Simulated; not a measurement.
# Changed inputs in constrained RPA: MnS (Fm-3m)

Aim: hold the target of a cRPA run on MnS (Fm-3m) and move one thing at a time.

Method: constrained RPA on PBE, plane waves, PAW.

This is a report of a sequence of runs, with most program output left out.

The database entry behind the starting cell differs from later determinations by our own check (an axis about 0.2 % short against later determinations), so it need not match the best structure at ambient conditions.

## (1) The starting structure

It takes space group Fm-3m (No. 225, cubic). Conventional cell: a = 5.209 Å, b = 5.209 Å, c = 5.209 Å, α = 90.00°, β = 90.00°, γ = 90.00°. Nearest to Mn lie 6 S at 2.60 Å. Nearest to S lie 6 Mn at 2.60 Å. Farther neighbours and most contacts between anions are not listed.

The cell and positions come from the Crystallography Open Database and are kept as given unless a step says otherwise. The program's search for lower electronic states was switched off, so nothing shows that the state found is the lowest. The default PAW set here is soft_2. Its files were made with PBE.

## (2) Base: Mn d, bands v3 to c2, 6×6×6 mesh, medium accuracy

Constrained RPA screens the interaction with every transition except those inside the target bands, which a later many-body model would treat itself.

Contents of input.yaml:

```yaml
crystal:
  lattice:
    - [0.0, -2.6045, -2.6045]
    - [2.6045, 0.0, -2.6045]
    - [2.6045, -2.6045, 0.0]
  atoms:
    - { symbol: Mn, position: [0.0, 0.0, 0.0] }
    - { symbol: S, position: [0.5, 0.5, 0.5] }
kpoints:
  mp_grid: { grid: [12, 12, 12] }
hamiltonian:
  xc: pbe
scf:
  occupations: { method: gaussian, width: 0.08 }
  n_extra_bands: 19
  max_iter: 150
  lower_state_search: "off"
output:
  crpa:
    kmesh: [6, 6, 6]
    target_bands: [v3, c2]
    projections: [{ species: Mn, l: d, shell: 3 }]
  local_orbitals:
    kmesh: [6, 6, 6]
    orbitals: [{ species: Mn, l: d, shell: 3 }]
    window: { bands: [v3, c2] }
    seedname: lo
```

Run with:

```sh
$ dft run input.yaml --threads 4 --pin off --max-ram 14745MiB --backend cpu --events-out ev --progress --plain --runs-dir out
```

Wall time 2.5 min (4 threads of Arm Neoverse V1, shared host); peak memory 0.51 GiB.

Numbers from this step:

```
U                                                 : 3.526 eV
U prime (inter-orbital)                           : 2.573 eV
J                                                 : 0.4703 eV
bare V                                            : 18.13 eV
bare J                                            : 0.6007 eV
stated bound on U                                 : 0.007967 eV
U over bare V                                     : 0.1945
electrons in the window                           : 5.000
head of the constrained inverse dielectric matrix : 0.1610
least eigenvalue of the projection's overlap      : 0.5857
target functions                                  : 5
bands in the sums                                 : 26
r.m.s. miss of the model bands                    : 0.02852 eV
width of the target bands                         : 3.703 eV
weight of the projected orbitals in the window    : 0.8858
```

On the Mn d shell, screening brings the on-site interaction from 18.1 eV down to U = 3.53 eV.

## (3) Changed: 4×4×4 mesh

input.yaml, the sections that differ from step 2:

```yaml
output:
  crpa:
    kmesh: [4, 4, 4]
    target_bands: [v3, c2]
    projections: [{ species: Mn, l: d, shell: 3 }]
# crystal, kpoints, hamiltonian, scf: as in step 2
```

Run time: 25 s. Hardware: 4 threads; peak memory 0.43 GiB; 91 s of CPU time.

This step gave:

```
U                                                 : 3.518 eV
U prime (inter-orbital)                           : 2.561 eV
J                                                 : 0.4751 eV
bare V                                            : 18.28 eV
bare J                                            : 0.6048 eV
stated bound on U                                 : 0.007731 eV
U over bare V                                     : 0.1925
electrons in the window                           : 5.000
head of the constrained inverse dielectric matrix : 0.1536
least eigenvalue of the projection's overlap      : 0.5966
target functions                                  : 5
bands in the sums                                 : 26
width of the target bands                         : 3.703 eV
weight of the projected orbitals in the window    : 0.8858
```

On the Mn d shell, screening brings the on-site interaction from 18.3 eV down to U = 3.52 eV.

## (4) Changed: 8×8×8 mesh

input.yaml, as its differences from that of step 3:

```diff
@@ -19,3 +19,3 @@
   crpa:
-    kmesh: [4, 4, 4]
+    kmesh: [8, 8, 8]
     target_bands: [v3, c2]
```

Wall time 11 min (4 threads); peak memory 0.64 GiB; 43 min of CPU time.

Numbers from this step:

```
U                                                 : 3.513 eV
U prime (inter-orbital)                           : 2.562 eV
J                                                 : 0.4695 eV
bare V                                            : 18.09 eV
bare J                                            : 0.5999 eV
stated bound on U                                 : 0.008142 eV
U over bare V                                     : 0.1942
electrons in the window                           : 5.000
head of the constrained inverse dielectric matrix : 0.1594
least eigenvalue of the projection's overlap      : 0.5893
target functions                                  : 5
bands in the sums                                 : 26
width of the target bands                         : 3.703 eV
weight of the projected orbitals in the window    : 0.8858
```

On the Mn d shell, screening brings the on-site interaction from 18.1 eV down to U = 3.51 eV.

## (5) Changed: sums over states on smooth products

input.yaml, as its differences from that of step 4:

```diff
@@ -19,4 +19,8 @@
   crpa:
-    kmesh: [8, 8, 8]
+    kmesh: [6, 6, 6]
     target_bands: [v3, c2]
     projections: [{ species: Mn, l: d, shell: 3 }]
+    accuracy: sum_over_states
+    pair_densities: pseudo
+    n_empty_bands: 22
+    ecut_chi: 136
```

Elapsed: 7.4 s, on 4 threads; peak memory 0.42 GiB.

This variant gives U = 3.83 eV against 3.53 eV. It is a finite sum over empty states with no bound on its error and stays out of the table below.

## (6) Changed: accuracy high

input.yaml, as its differences from that of step 5:

```diff
@@ -22,5 +22,2 @@
     projections: [{ species: Mn, l: d, shell: 3 }]
-    accuracy: sum_over_states
-    pair_densities: pseudo
-    n_empty_bands: 22
-    ecut_chi: 136
+    accuracy: high
```

Elapsed: 4.2 min, on 4 threads; peak memory 0.57 GiB; 16 min of CPU time.

Numbers from this step:

```
U                                                 : 3.527 eV
U prime (inter-orbital)                           : 2.573 eV
J                                                 : 0.4704 eV
bare V                                            : 18.13 eV
bare J                                            : 0.6007 eV
stated bound on U                                 : 4.24e-4 eV
U over bare V                                     : 0.1946
electrons in the window                           : 5.000
head of the constrained inverse dielectric matrix : 0.1610
least eigenvalue of the projection's overlap      : 0.5857
target functions                                  : 5
bands in the sums                                 : 26
width of the target bands                         : 3.703 eV
weight of the projected orbitals in the window    : 0.8858
```

On the Mn d shell, screening brings the on-site interaction from 18.1 eV down to U = 3.53 eV.

## (7) Changed: spin-orbit coupling, which the program doesn't serve

This step: constrained RPA on PBE with spin-orbit coupling, plane waves, PAW.

input.yaml, as its differences from that of step 6:

```diff
@@ -17,2 +17,5 @@
   lower_state_search: "off"
+magnetization:
+  noncollinear: true
+  spin_orbit: true
 output:
@@ -22,2 +25 @@
     projections: [{ species: Mn, l: d, shell: 3 }]
-    accuracy: high
```

Run time: 0.02 s. Hardware: 4 threads; peak memory 0.033 GiB.

The program refused the input before any cycle.

The program's message: “Error: output.crpa with magnetization.noncollinear: true — the cRPA pipeline runs scalar-band solve channels only (unpolarised or collinear) — spinor oscillator elements are not implemented; use a col …”

The fault put into this input: spin-orbit coupling, which the program doesn't serve.

## (8) Changed: volume +3 %

This step: constrained RPA on PBE, plane waves, PAW.

The cell differs from the one that the last finished run ended in (a 3.683 → 3.720 Å, b 3.683 → 3.720 Å, c 3.683 → 3.720 Å).

input.yaml, the sections that differ from step 7:

```yaml
crystal:
  lattice:
    - [0.0, -2.6302888059, -2.6302888059]
    - [2.6302888059, 0.0, -2.6302888059]
    - [2.6302888059, -2.6302888059, 0.0]
  atoms:
    - { symbol: Mn, position: [0.0, 0.0, 0.0] }
    - { symbol: S, position: [0.5, 0.5, 0.5] }
output:
  crpa:
    kmesh: [6, 6, 6]
    target_bands: [v3, c2]
    projections: [{ species: Mn, l: d, shell: 3 }]
  local_orbitals:
    kmesh: [6, 6, 6]
    orbitals: [{ species: Mn, l: d, shell: 3 }]
    window: { bands: [v3, c2] }
    seedname: lo
# kpoints, hamiltonian, scf: as in step 7
# magnetization: removed
```

Elapsed: 2.6 min, on 4 threads; peak memory 0.53 GiB.

Numbers from this step:

| Quantity | Value |
| --- | --- |
| U | 3.522 eV |
| U prime (inter-orbital) | 2.563 eV |
| J | 0.4737 eV |
| bare V | 18.22 eV |
| bare J | 0.6049 eV |
| stated bound on U | 0.008188 eV |
| U over bare V | 0.1933 |
| electrons in the window | 5.000 |
| head of the constrained inverse dielectric matrix | 0.1598 |
| least eigenvalue of the projection's overlap | 0.5927 |
| target functions | 5 |
| bands in the sums | 26 |
| r.m.s. miss of the model bands | 0.02656 eV |
| width of the target bands | 3.507 eV |
| weight of the projected orbitals in the window | 0.8899 |

On the Mn d shell, screening brings the on-site interaction from 18.2 eV down to U = 3.52 eV.

## (9) Changed: volume +6 %

The cell differs from the one that the last finished run ended in (a 3.720 → 3.756 Å, b 3.720 → 3.756 Å, c 3.720 → 3.756 Å).

input.yaml, as its differences from that of step 8:

```diff
@@ -2,5 +2,5 @@
   lattice:
-    - [0.0, -2.6302888059, -2.6302888059]
-    - [2.6302888059, 0.0, -2.6302888059]
-    - [2.6302888059, -2.6302888059, 0.0]
+    - [0.0, -2.655581596, -2.655581596]
+    - [2.655581596, 0.0, -2.655581596]
+    - [2.655581596, -2.655581596, 0.0]
   atoms:
```

Elapsed: 2.7 min, on 4 threads; peak memory 0.53 GiB; 10 min of CPU time.

Numbers from this step:

```yaml
u: 3.515 eV
u_prime_inter_orbital: 2.552 eV
j: 0.4769 eV
bare_v: 18.30 eV
bare_j: 0.6087 eV
stated_bound_on_u: 0.008336 eV
u_over_bare_v: 0.1921
electrons_in_the_window: 5.000
head_of_the_constrained_inverse_dielectric_matrix: 0.1585
least_eigenvalue_of_the_projection_s_overlap: 0.5994
target_functions: 5
bands_in_the_sums: 26
r_m_s_miss_of_the_model_bands: 0.02487 eV
width_of_the_target_bands: 3.325 eV
weight_of_the_projected_orbitals_in_the_window: 0.8937
```

On the Mn d shell, screening brings the on-site interaction from 18.3 eV down to U = 3.52 eV.

## (10) Changed: potentials

input.yaml, the sections that differ from step 9:

```yaml
crystal:
  lattice:
    - [0.0, -2.6045, -2.6045]
    - [2.6045, 0.0, -2.6045]
    - [2.6045, -2.6045, 0.0]
  atoms:
    - { symbol: Mn, position: [0.0, 0.0, 0.0] }
    - { symbol: S, position: [0.5, 0.5, 0.5] }
hamiltonian:
  xc: pbe
  pseudopotentials: { kind: paw, source: dft }
output:
  crpa:
    kmesh: [6, 6, 6]
    target_bands: [v3, c2]
    projections: [{ species: Mn, l: d, shell: 3 }]
# kpoints, scf: as in step 9
```

It took 2.8 min on 4 threads; peak memory 0.72 GiB.

Numbers from this step:

* U: 3.524 eV
* U prime (inter-orbital): 2.573 eV
* J: 0.4694 eV
* bare V: 18.13 eV
* bare J: 0.6010 eV
* stated bound on U: 0.008421 eV
* U over bare V: 0.1944
* electrons in the window: 5.000
* head of the constrained inverse dielectric matrix: 0.1609
* least eigenvalue of the projection's overlap: 0.6031
* target functions: 5
* bands in the sums: 26
* width of the target bands: 3.702 eV
* weight of the projected orbitals in the window: 0.8902

On the Mn d shell, screening brings the on-site interaction from 18.1 eV down to U = 3.52 eV.

## (11) Changed: r2SCAN

This step: constrained RPA on r2SCAN, plane waves, PAW.

input.yaml, as its differences from that of step 10:

```diff
@@ -11,4 +11,3 @@
 hamiltonian:
-  xc: pbe
-  pseudopotentials: { kind: paw, source: dft }
+  xc: r2scan
 scf:
```

Wall time 1.9 min (4 threads); peak memory 0.61 GiB.

This step gave:

```yaml
u: 3.658 eV
u_prime_inter_orbital: 2.683 eV
j: 0.4923 eV
bare_v: 18.48 eV
bare_j: 0.6188 eV
stated_bound_on_u: 0.006486 eV
u_over_bare_v: 0.1979
electrons_in_the_window: 5.000
head_of_the_constrained_inverse_dielectric_matrix: 0.1488
least_eigenvalue_of_the_projection_s_overlap: 0.6316
target_functions: 5
bands_in_the_sums: 26
width_of_the_target_bands: 4.328 eV
weight_of_the_projected_orbitals_in_the_window: 0.8928
```

On the Mn d shell, screening brings the on-site interaction from 18.5 eV down to U = 3.66 eV.

## (12) Changed: volume -3 %

This step: constrained RPA on PBE, plane waves, PAW.

The cell differs from the one that the last finished run ended in (a 3.683 → 3.646 Å, b 3.683 → 3.646 Å, c 3.683 → 3.646 Å).

input.yaml, the sections that differ from step 11:

```yaml
crystal:
  lattice:
    - [0.0, -2.5781901204, -2.5781901204]
    - [2.5781901204, 0.0, -2.5781901204]
    - [2.5781901204, -2.5781901204, 0.0]
  atoms:
    - { symbol: Mn, position: [0.0, 0.0, 0.0] }
    - { symbol: S, position: [0.5, 0.5, 0.5] }
hamiltonian:
  xc: pbe
output:
  crpa:
    kmesh: [6, 6, 6]
    target_bands: [v3, c2]
    projections: [{ species: Mn, l: d, shell: 3 }]
  local_orbitals:
    kmesh: [6, 6, 6]
    orbitals: [{ species: Mn, l: d, shell: 3 }]
    window: { bands: [v3, c2] }
    seedname: lo
# kpoints, scf: as in step 11
```

Run time: 2.3 min. Hardware: 4 threads; peak memory 0.5 GiB.

This step gave:

```
U                                                 : 3.526 eV
U prime (inter-orbital)                           : 2.579 eV
J                                                 : 0.4666 eV
bare V                                            : 18.03 eV
bare J                                            : 0.5962 eV
stated bound on U                                 : 0.008037 eV
U over bare V                                     : 0.1956
electrons in the window                           : 5.000
head of the constrained inverse dielectric matrix : 0.1622
least eigenvalue of the projection's overlap      : 0.5782
target functions                                  : 5
bands in the sums                                 : 26
r.m.s. miss of the model bands                    : 0.03080 eV
width of the target bands                         : 3.916 eV
weight of the projected orbitals in the window    : 0.8812
```

On the Mn d shell, screening brings the on-site interaction from 18.0 eV down to U = 3.53 eV.

## (13) Changed: potentials

This step: constrained RPA on PBE, plane waves, norm-conserving pseudopotentials.

input.yaml, the sections that differ from step 12:

```yaml
crystal:
  lattice:
    - [0.0, -2.6045, -2.6045]
    - [2.6045, 0.0, -2.6045]
    - [2.6045, -2.6045, 0.0]
  atoms:
    - { symbol: Mn, position: [0.0, 0.0, 0.0] }
    - { symbol: S, position: [0.5, 0.5, 0.5] }
hamiltonian:
  xc: pbe
  pseudopotentials: { kind: nc }
output:
  crpa:
    kmesh: [6, 6, 6]
    target_bands: [v3, c2]
    projections: [{ species: Mn, l: d, shell: 3 }]
# kpoints, scf: as in step 12
```

The job ended after 9.9 min (4 threads; peak memory 1.1 GiB; 38 min of CPU time).

This step gave:

- U: 3.558 eV
- U prime (inter-orbital): 2.605 eV
- J: 0.4679 eV
- bare V: 18.13 eV
- bare J: 0.6007 eV
- stated bound on U: 0.01122 eV
- U over bare V: 0.1962
- electrons in the window: 5.000
- head of the constrained inverse dielectric matrix: 0.1635
- least eigenvalue of the projection's overlap: 0.5953
- target functions: 5
- bands in the sums: 26
- width of the target bands: 3.645 eV
- weight of the projected orbitals in the window: 0.8890

On the Mn d shell, screening brings the on-site interaction from 18.1 eV down to U = 3.56 eV.

## (14) Side by side

Times are wall times on 4 threads of Arm Neoverse V1, shared host, good to a factor of about two.

```csv
run,bare V (eV),U (eV),J (eV),bound on U (eV),width (eV),time
target window,18.13,3.526,0.470,0.0080,3.70,2.5 min
4×4×4 mesh,18.28,3.518,0.475,0.0077,3.70,25 s
8×8×8 mesh,18.09,3.513,0.469,0.0081,3.70,11 min
accuracy high,18.13,3.527,0.470,0.0004,3.70,4.2 min
volume +3 %,18.22,3.522,0.474,0.0082,3.51,2.6 min
volume +6 %,18.30,3.515,0.477,0.0083,3.32,2.7 min
potentials,18.13,3.524,0.469,0.0084,3.70,2.8 min
r2SCAN,18.48,3.658,0.492,0.0065,4.33,1.9 min
volume -3 %,18.03,3.526,0.467,0.0080,3.92,2.3 min
potentials,18.13,3.558,0.468,0.0112,3.65,9.9 min
```

## (15) Results

| Item | Value |
| --- | --- |
| target window | U 3.53 eV, J 0.47 eV |
| 4×4×4 mesh | U 3.52 eV, J 0.48 eV |
| 8×8×8 mesh | U 3.51 eV, J 0.47 eV |
| accuracy high | U 3.53 eV, J 0.47 eV |
| volume +3 % | U 3.52 eV, J 0.47 eV |
| volume +6 % | U 3.52 eV, J 0.48 eV |
| potentials | U 3.52 eV, J 0.47 eV |
| r2SCAN | U 3.66 eV, J 0.49 eV |
| volume -3 % | U 3.53 eV, J 0.47 eV |
| potentials | U 3.56 eV, J 0.47 eV |

4×4×4 mesh moves U by −0.01 eV (within the solver's bounds, for the mean over orbitals) at 0.17 times the time. 8×8×8 mesh moves U by −0.01 eV (within the solver's bounds, for the mean over orbitals) at 4.6 times the time. Accuracy high moves U by +0.001 eV (within the solver's bounds, for the mean over orbitals). Volume +3 % moves U by −0.004 eV (within the solver's bounds, for the mean over orbitals). Volume +6 % moves U by −0.01 eV (within the solver's bounds, for the mean over orbitals). Potentials moves U by −0.002 eV (within the solver's bounds, for the mean over orbitals). r2SCAN moves U by +0.13 eV. Volume -3 % moves U by +0.0002 eV (within the solver's bounds, for the mean over orbitals). Potentials moves U by +0.03 eV at 4.0 times the time. The printed bound covers the solver alone, not the mesh. The parent state is non-magnetic and the interaction static (zero frequency); U depends on the window and the orbitals, so it belongs to this model alone.

[Paths, hosts, dates, memory and timing lines, banners, echoed tables and standing remarks are left out of the program output.]

[Logs are printed without paths, hosts, clocks, repeated set-up lines and the standing remarks that a program may print on its own settings, such as how far it seeks lower states.]

[Runs of the session that timed out or met a known fault of the program may be left out.]

[Hosts, paths, dates, database ids (printed as entryN), source tags and the programs' standing remarks are cut or masked in the printed files.]
